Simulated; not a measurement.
# TiAl2O5 (Cmcm): the host for defect calculations

Before any defect goes in: TiAl2O5 (Cmcm) at rest, and how it screens a charge.

Method: plane-wave PAW DFT, PBEsol; relaxation of the host's cell and atoms, in the first sound run; inputs show where later runs differ.

## Step 1: The starting structure

The structure is orthorhombic, space group Cmcm (No. 63). The conventional cell has a = 3.592 Å, b = 9.343 Å, c = 9.666 Å, α = 90.00°, β = 90.00°, γ = 90.00°. Ti has 6 O at 1.84 to 2.14 Å nearest. Nearest to Al lie 6 O at 1.83 to 2.07 Å. O has 3 Al at 1.85 to 1.99 Å and 1 Ti at 2.14 Å nearest. Nearest to O lie 2 Al at 1.83 to 1.89 Å and 1 Ti at 1.84 Å. O has 2 Ti at 1.95 Å and 2 Al at 2.07 Å nearest. Farther neighbours and most contacts between anions are not listed.

## Step 2: Host cell relaxation

Cell and atoms are relaxed together, until forces and stress fall under their thresholds.

cell/input.yaml

```yaml
crystal:
  lattice:
    - [1.7961943, -4.6716643, 0.0]
    - [1.7961943, 4.6716643, 0.0]
    - [0.0, 0.0, 9.666436]
  atoms:
    - { symbol: Ti, position: [0.31546259, 0.68453741, 0.25] }
    - { symbol: Ti, position: [0.68453741, 0.31546259, 0.75] }
    - { symbol: Al, position: [0.35944055, 0.64055945, 0.94419466] }
    - { symbol: Al, position: [0.64055945, 0.35944055, 0.05580534] }
    - { symbol: Al, position: [0.35944055, 0.64055945, 0.55580534] }
    - { symbol: Al, position: [0.64055945, 0.35944055, 0.44419466] }
    - { symbol: O, position: [0.18749833, 0.81250167, 0.06625613] }
    - { symbol: O, position: [0.81250167, 0.18749833, 0.93374387] }
    - { symbol: O, position: [0.81250167, 0.18749833, 0.56625613] }
    - { symbol: O, position: [0.18749833, 0.81250167, 0.43374387] }
    - { symbol: O, position: [0.45563447, 0.54436553, 0.11670872] }
    - { symbol: O, position: [0.54436553, 0.45563447, 0.88329128] }
    - { symbol: O, position: [0.73477262, 0.26522738, 0.25] }
    - { symbol: O, position: [0.26522738, 0.73477262, 0.75] }
    - { symbol: O, position: [0.45563447, 0.54436553, 0.38329128] }
    - { symbol: O, position: [0.54436553, 0.45563447, 0.61670872] }
basis:
  ecutwfc: 420
  xc_grid: 2
hamiltonian:
  xc: pbesol
kpoints:
  mp_grid: { grid: [8, 8, 3] }
scf:
  occupations: { method: fixed }
  max_iter: 100
relax:
  f_tol: 0.005
  max_steps: 60
  cell: {}
output:
  forces: true
  stress: true
checkpoint:
  write: "../cell.run"
  compress: false
  write_wavefunctions: false
  write_every: 100000
```

Started as:

```bash
dft run input.yaml --threads 12 --pin off --max-ram 56524MiB --backend cuda --events-out ev --progress --plain --runs-dir out --max-vram 78GiB
```

Numbers of over 12 decimals in the logs are rounded to 6 here.

What it wrote:

```text
Engine: dft, aarch64-unknown-linux-gnu
[...]
Pseudopotential: Ti, paw, valence charge 12, recommended cutoff 420 eV (normal), Ti.paw
Pseudopotential: Al, paw, valence charge 3, recommended cutoff 420 eV (normal), Al.paw
Pseudopotential: O, paw, valence charge 6, recommended cutoff 420 eV (normal), O.paw
Functional definition: PBEsol
[...]
Crystal: 16 atoms, lattice volume = 162.226 Å³
Basis set: ecut = 420 eV, 3145 PW (Γ), exchange–correlation on 72×72×144 points (8 copies of the dense FFT grid, shifted against one another)
Bands: 64, of which v1, the nominal top of the filled ones, is band 48 counted from 1 (47 counted from 0)
[...]
Space group: Cmcm (ITA 63), of the structure as read, at distance tolerance 5.5e-5 Å
k-points: 42 of 192
[...]
SCF 1 converged in 9 iterations: F = -12678.205933 eV  dr2 = 3.27e-8
[...]
relax step   1: F+E_penalty+E_count = -12678.20593265 eV  Δ(F+E_penalty+E_count) = +0.000e0 eV  max|allowed force component| = 3.049e-1 eV/Å  Δτ_max = 0.0000 Å  P = +0.425 GPa  Ω = 162.226 Å³  (9 SCF  [...]
[...]
Crystal: 16 atoms, lattice volume = 162.280 Å³
Basis set: ecut = 420 eV, 3141 PW (Γ), exchange–correlation on 72×72×144 points (8 copies of the dense FFT grid, shifted against one another)
[...]
automatic band count: iteration 1 solves 56 bands in place of 64: the levels show a gap, and the empty bands left out lie too high to hold charge; the band table lists the bands solved (type scf.n_ext [...]
[...]
SCF 9 converged in 5 iterations: F = -12678.216626 eV  dr2 = 6.08e-11
[...]
SCF converged after 5 iterations
[...]
--- Stress (GPa, compression-positive) ---
       -0.023652       0.000000       0.000000
        0.000000      -0.006231       0.000000
        0.000000       0.000000       0.000880
  P = ⅓ Tr σ = -0.0097 GPa (-0.097 kbar)
--- Band table (eV; the first three rows and the last of 42) ---
[...]
--- Relaxed structure (7 steps of the walk, 6 accepted, 2 SCFs on fresh bases) ---
[...]
```

Elapsed: 6.8 s, on 1 × NVIDIA GB200 with 12 threads of Arm Neoverse V2, shared host; peak memory 1.1 GiB; 16 s of CPU time.

The steps of the relaxation:

```
step  energy less that of the first step (eV)  largest force component (eV/Å)  pressure (GPa)  volume (Å³)
   1                                   0.0000                          0.3049            0.42       162.23
   2                                  -0.0075                          0.1198            0.40       162.28
   3                                  -0.0082                          0.0175           -0.02       162.63
   4                                  -0.0083                          0.0105            0.00       162.62
   5                                  -0.0085                          0.0143            0.00       162.58
   6                                  -0.0085                          0.0018           -0.01       162.60
   7                                  -0.0107                          0.0018            0.02       162.60
   8                                  -0.0106                          0.0047           -0.01       162.62
   9                                  -0.0107                          0.0047           -0.01       162.62
```

The log counts 2 steps on a newly chosen plane-wave basis, not all of them marked here; energy and pressure can jump at such steps. Relaxation step 5 was tried and not accepted.

```
conventional cell, symmetrised  before  after  change
                         a (Å)   3.592  3.604  +0.3 %
                         b (Å)   9.343  9.360  +0.2 %
                         c (Å)   9.666  9.641  -0.3 %
              volume (Å³/atom)   10.14  10.16  +0.2 %
```

Numbers from this step:

| Item | Value |
| --- | --- |
| pressure | -0.009667 GPa |

The relaxation ends with a largest force component of 0.0047 eV/Å and a pressure of -0.01 GPa.

## Step 3: Dielectric tensors of the host

The response to a uniform electric field gives the electronic dielectric tensor.

This step: plane-wave PAW DFPT, PBEsol; dielectric tensors, Born charges and zone-centre modes of the host.

eps/input.yaml

```yaml
crystal:
  lattice:
    - [1.8019223433, -4.6802325762, 0.0]
    - [1.8019223433, 4.6802325762, 0.0]
    - [0.0, 0.0, 9.6414948384]
  atoms:
    - { symbol: Ti, position: [0.3151144821, 0.6848855179, 0.25] }
    - { symbol: Ti, position: [0.6848855179, 0.3151144821, 0.75] }
    - { symbol: Al, position: [0.3592375233, 0.6407624767, 0.9438501951] }
    - { symbol: Al, position: [0.6407624767, 0.3592375233, 0.0561498049] }
    - { symbol: Al, position: [0.3592375233, 0.6407624767, 0.5561498049] }
    - { symbol: Al, position: [0.6407624767, 0.3592375233, 0.4438501951] }
    - { symbol: O, position: [0.1876494148, 0.8123505852, 0.0667433331] }
    - { symbol: O, position: [0.8123505852, 0.1876494148, 0.9332566669] }
    - { symbol: O, position: [0.8123505852, 0.1876494148, 0.5667433331] }
    - { symbol: O, position: [0.1876494148, 0.8123505852, 0.4332566669] }
    - { symbol: O, position: [0.4553212736, 0.5446787264, 0.117603393] }
    - { symbol: O, position: [0.5446787264, 0.4553212736, 0.882396607] }
    - { symbol: O, position: [0.7357843347, 0.2642156653, 0.25] }
    - { symbol: O, position: [0.2642156653, 0.7357843347, 0.75] }
    - { symbol: O, position: [0.4553212736, 0.5446787264, 0.382396607] }
    - { symbol: O, position: [0.5446787264, 0.4553212736, 0.617603393] }
basis:
  ecutwfc: 420
hamiltonian:
  xc: pbesol
kpoints:
  mp_grid: { grid: [7, 7, 3] }
scf:
  occupations: { method: fixed }
  max_iter: 100
phonons:
  method: dfpt
  dielectric: true
  rigid_motions: translations
```

What it wrote:

```text
[...]
Crystal: 16 atoms, lattice volume = 162.621 Å³
Basis set: ecut = 420 eV, 3145 PW (Γ), exchange–correlation on 72×72×144 points (8 copies of the dense FFT grid, shifted against one another)
Bands: 64, of which v1, the nominal top of the filled ones, is band 48 counted from 1 (47 counted from 0)
[...]
k-points: 74 of 147 (irreducible under 1 space group operation, time reversal used)
[...]
SCF iter   1: F=—  HF=-12678.296821 eV  |F-HF|=—  |Δ(HF+E_count)|=         —  Δρ=1.62e-2  dr2=3.38e-1  ethr=1.77e-3  ⟨swp⟩=4.9  Hψ=17207  notcnv=0  defer=969
[...]
SCF iter   2: F=—  HF=-12678.227608 eV  |F-HF|=—  |Δ(HF+E_count)|=   6.92e-2  Δρ=6.22e-3  dr2=6.78e-2  ethr=3.52e-4  ⟨swp⟩=2.0  Hψ=7753  notcnv=0  defer=966
[...]
SCF iter  11: F=—  HF=-12678.216630 eV  |F-HF|=—  |Δ(HF+E_count)|=   1.97e-9  Δρ=2.07e-7  dr2=1.43e-10  ethr=1.41e-12  ⟨swp⟩=2.0  Hψ=7449  notcnv=0  defer=618
SCF iter  12: F=-12678.216630 eV  HF=-12678.216630 eV  |F-HF|=1.46e-11  |Δ(HF+E_count)|=  1.93e-10  Δρ=1.33e-7  dr2=3.47e-11  ethr=1.00e-12  ⟨swp⟩=16.3  Hψ=30053  notcnv=0
SCF 1 converged in 12 iterations: F = -12678.216630 eV  dr2 = 3.47e-11
[...]
SCF converged after 12 iterations
[...]
```

It took 21 s on 1 × NVIDIA GB200 with 12 threads; peak memory 4.5 GiB.

Electronic dielectric tensor:

```
4.04 0.00 0.00
0.00 4.01 0.00
0.00 0.00 4.42
```

Static dielectric tensor:

```
10.47  0.00  0.00
 0.00  9.50  0.00
 0.00  0.00 23.16
```

The principal values of the electronic dielectric tensor are 4.01, 4.04 and 4.42. The principal values of the static dielectric tensor are 9.50, 10.47 and 23.16.

## Step 4: Primitive cell on a dense mesh

A dense mesh gives the host's converged energy, against which the supercell's sampling is tested.

This step: plane-wave PAW DFT, PBEsol; single point of the host's primitive cell on a dense mesh.

dense/input.yaml, as its differences from eps/input.yaml of step 3:

```diff
@@ -24,2 +24,3 @@
   ecutwfc: 420
+  xc_grid: 2
 hamiltonian:
@@ -27,9 +28,5 @@
 kpoints:
-  mp_grid: { grid: [7, 7, 3] }
+  mp_grid: { grid: [8, 8, 3] }
 scf:
-  occupations: { method: fixed }
-  max_iter: 100
-phonons:
-  method: dfpt
-  dielectric: true
-  rigid_motions: translations
+  occupations: { method: fermi_dirac, width: 0.01 }
+  max_iter: 80
```

What it wrote:

```text
[...]
Crystal: 16 atoms, lattice volume = 162.621 Å³
Basis set: ecut = 420 eV, 3145 PW (Γ), exchange–correlation on 72×72×144 points (8 copies of the dense FFT grid, shifted against one another)
Bands: 64, of which v1, the nominal top of the filled ones, is band 48 counted from 1 (47 counted from 0)
[...]
k-points: 42 of 192
[...]
SCF iter   2: F=—  HF=-12678.227965 eV  |F-HF|=—  |Δ(HF+E_count)|=   6.90e-2  Δρ=6.30e-3  dr2=6.98e-2  ethr=3.55e-4  ⟨swp⟩=2.0  Hψ=4591  notcnv=0  defer=378
[...]
SCF iter   8: F=—  HF=-12678.216626 eV  |F-HF|=—  |Δ(HF+E_count)|=   7.14e-8  Δρ=1.14e-5  dr2=1.99e-7  ethr=1.76e-9  ⟨swp⟩=2.0  Hψ=3902  notcnv=0  defer=42
SCF iter   9: F=-12678.216626 eV  HF=-12678.216626 eV  |F-HF|=6.45e-9  |Δ(HF+E_count)|=   5.67e-8  Δρ=3.86e-6  dr2=2.77e-8  ethr=1.69e-10  ⟨swp⟩=2.6  Hψ=4590  notcnv=0
SCF 1 converged in 9 iterations: F = -12678.216626 eV  dr2 = 2.77e-8
[...]
SCF converged after 9 iterations
Free energy (F): -12678.216626 eV
[...]
Fermi energy:    8.332901 eV
[...]
```

Run time: 1.4 s. Hardware: 1 × NVIDIA GB200 with 12 threads; peak memory 1 GiB; 2.3 s of CPU time.

## Step 5: Self-consistent run

This step: plane-wave PAW DFT, PBEsol; single point of the defect-free supercell, a test of its k-points.

System of this step: TiAl2O5 (Cmcm). The cell holds 256 atoms: 32 Ti, 64 Al and 160 O. Cell: a = 13.438 Å, b = 20.586 Å, c = 20.061 Å, α = 82.8°, β = 49.5°, γ = 47.8°.

pristine.sampling/input.yaml

```yaml
crystal:
  lattice:
    - [0.0, 9.3604651523, 9.6414948384]
    - [7.2076893732, 0.0, 19.2829896768]
    - [7.2076893732, 18.7209303047, 0.0]
  atoms:
    - { symbol: Ti, position: [0.4674427589, 0.3912786206, 0.1087213794] }
    - { symbol: Ti, position: [0.4674427589, 0.3912786206, 0.3587213794] }
    - { symbol: Ti, position: [0.9674427589, 0.1412786206, 0.1087213794] }
    - { symbol: Ti, position: [0.9674427589, 0.1412786206, 0.3587213794] }
    - { symbol: Ti, position: [0.0325572411, 0.3587213794, 0.1412786206] }
    - { symbol: Ti, position: [0.0325572411, 0.3587213794, 0.3912786206] }
    - { symbol: Ti, position: [0.5325572411, 0.1087213794, 0.1412786206] }
    - { symbol: Ti, position: [0.5325572411, 0.1087213794, 0.3912786206] }
    - { symbol: Al, position: [0.2923063359, 0.3257719296, 0.1742280704] }
    - { symbol: Al, position: [0.2923063359, 0.3257719296, 0.4242280704] }
    - { symbol: Al, position: [0.7923063359, 0.0757719296, 0.1742280704] }
    - { symbol: Al, position: [0.7923063359, 0.0757719296, 0.4242280704] }
    - { symbol: Al, position: [0.2076936641, 0.4242280704, 0.0757719296] }
    - { symbol: Al, position: [0.2076936641, 0.4242280704, 0.3257719296] }
    - { symbol: Al, position: [0.7076936641, 0.1742280704, 0.0757719296] }
    - { symbol: Al, position: [0.7076936641, 0.1742280704, 0.3257719296] }
    - { symbol: Al, position: [0.0984561408, 0.228846832, 0.021153168] }
    - { symbol: Al, position: [0.0984561408, 0.228846832, 0.271153168] }
    - { symbol: Al, position: [0.5984561408, 0.478846832, 0.021153168] }
    - { symbol: Al, position: [0.5984561408, 0.478846832, 0.271153168] }
    - { symbol: Al, position: [0.4015438592, 0.021153168, 0.228846832] }
    - { symbol: Al, position: [0.4015438592, 0.021153168, 0.478846832] }
    - { symbol: Al, position: [0.9015438592, 0.271153168, 0.228846832] }
    - { symbol: Al, position: [0.9015438592, 0.271153168, 0.478846832] }
    - { symbol: O, position: [0.4395469591, 0.313598187, 0.186401813] }
    - { symbol: O, position: [0.4395469591, 0.313598187, 0.436401813] }
    - { symbol: O, position: [0.9395469591, 0.063598187, 0.186401813] }
    - { symbol: O, position: [0.9395469591, 0.063598187, 0.436401813] }
    - { symbol: O, position: [0.0604530409, 0.436401813, 0.063598187] }
    - { symbol: O, position: [0.0604530409, 0.436401813, 0.313598187] }
[... 220 atom lines left out ...]
    - { symbol: O, position: [0.9635376667, 0.7094294702, 0.5405705298] }
    - { symbol: O, position: [0.9635376667, 0.7094294702, 0.7905705298] }
    - { symbol: O, position: [0.0364623333, 0.7905705298, 0.7094294702] }
    - { symbol: O, position: [0.0364623333, 0.7905705298, 0.9594294702] }
    - { symbol: O, position: [0.5364623333, 0.5405705298, 0.7094294702] }
    - { symbol: O, position: [0.5364623333, 0.5405705298, 0.9594294702] }
basis:
  ecutwfc: 420
  xc_grid: 2
hamiltonian:
  xc: pbesol
kpoints:
  mp_grid: { grid: [1, 1, 1] }
scf:
  occupations: { method: fermi_dirac, width: 0.01 }
  max_iter: 80
```

What it wrote:

```text
[...]
Crystal: 256 atoms, lattice volume = 2601.943 Å³
Basis set: ecut = 420 eV, 50855 PW (Γ), exchange–correlation on 180×288×270 points (8 copies of the dense FFT grid, shifted against one another)
Bands: 1024, of which v1, the nominal top of the filled ones, is band 768 counted from 1 (767 counted from 0)
[...]
k-points: 1
[...]
SCF iter   2: F=—  HF=-202851.639673 eV  |F-HF|=—  |Δ(HF+E_count)|=    1.11e0  Δρ=6.20e-3  dr2=1.08e0  ethr=3.52e-4  ⟨swp⟩=2.0  Hψ=1652  notcnv=0  defer=246
[...]
SCF iter   8: F=—  HF=-202851.466303 eV  |F-HF|=—  |Δ(HF+E_count)|=   9.50e-7  Δρ=1.13e-5  dr2=2.93e-6  ethr=1.95e-9  ⟨swp⟩=2.0  Hψ=1413  notcnv=0  defer=112
SCF iter   9: F=-202851.466305 eV  HF=-202851.466304 eV  |F-HF|=1.67e-7  |Δ(HF+E_count)|=   1.09e-6  Δρ=3.54e-6  dr2=3.58e-7  ethr=6.51e-11  ⟨swp⟩=3.0  Hψ=2092  notcnv=0
SCF 1 converged in 9 iterations: F = -202851.466305 eV  dr2 = 3.58e-7
[...]
SCF converged after 9 iterations
Free energy (F): -202851.466305 eV
[...]
Fermi energy:    8.333310 eV
[...]
```

It took 2.6 s on 1 × NVIDIA GB200 with 12 threads; peak memory 1.6 GiB; 6 s of CPU time.

This step gave:

```
energy over dense mesh : -1.12e-6 eV/atom
```

(Part 1 of 2 ends here.)

[Logs are printed without paths, hosts, clocks, repeated set-up lines and the standing remarks that a program may print on its own settings, such as how far it seeks lower states.]

[Hosts, paths, dates, database ids (printed as entryN), source tags and the programs' standing remarks are cut or masked in the printed files.]

[Runs of the host that timed out are not shown.]

[For some hosts the program warned that the k-mesh of the response run may be too coarse for force constants and the static dielectric constant; such warnings are not always shown.]
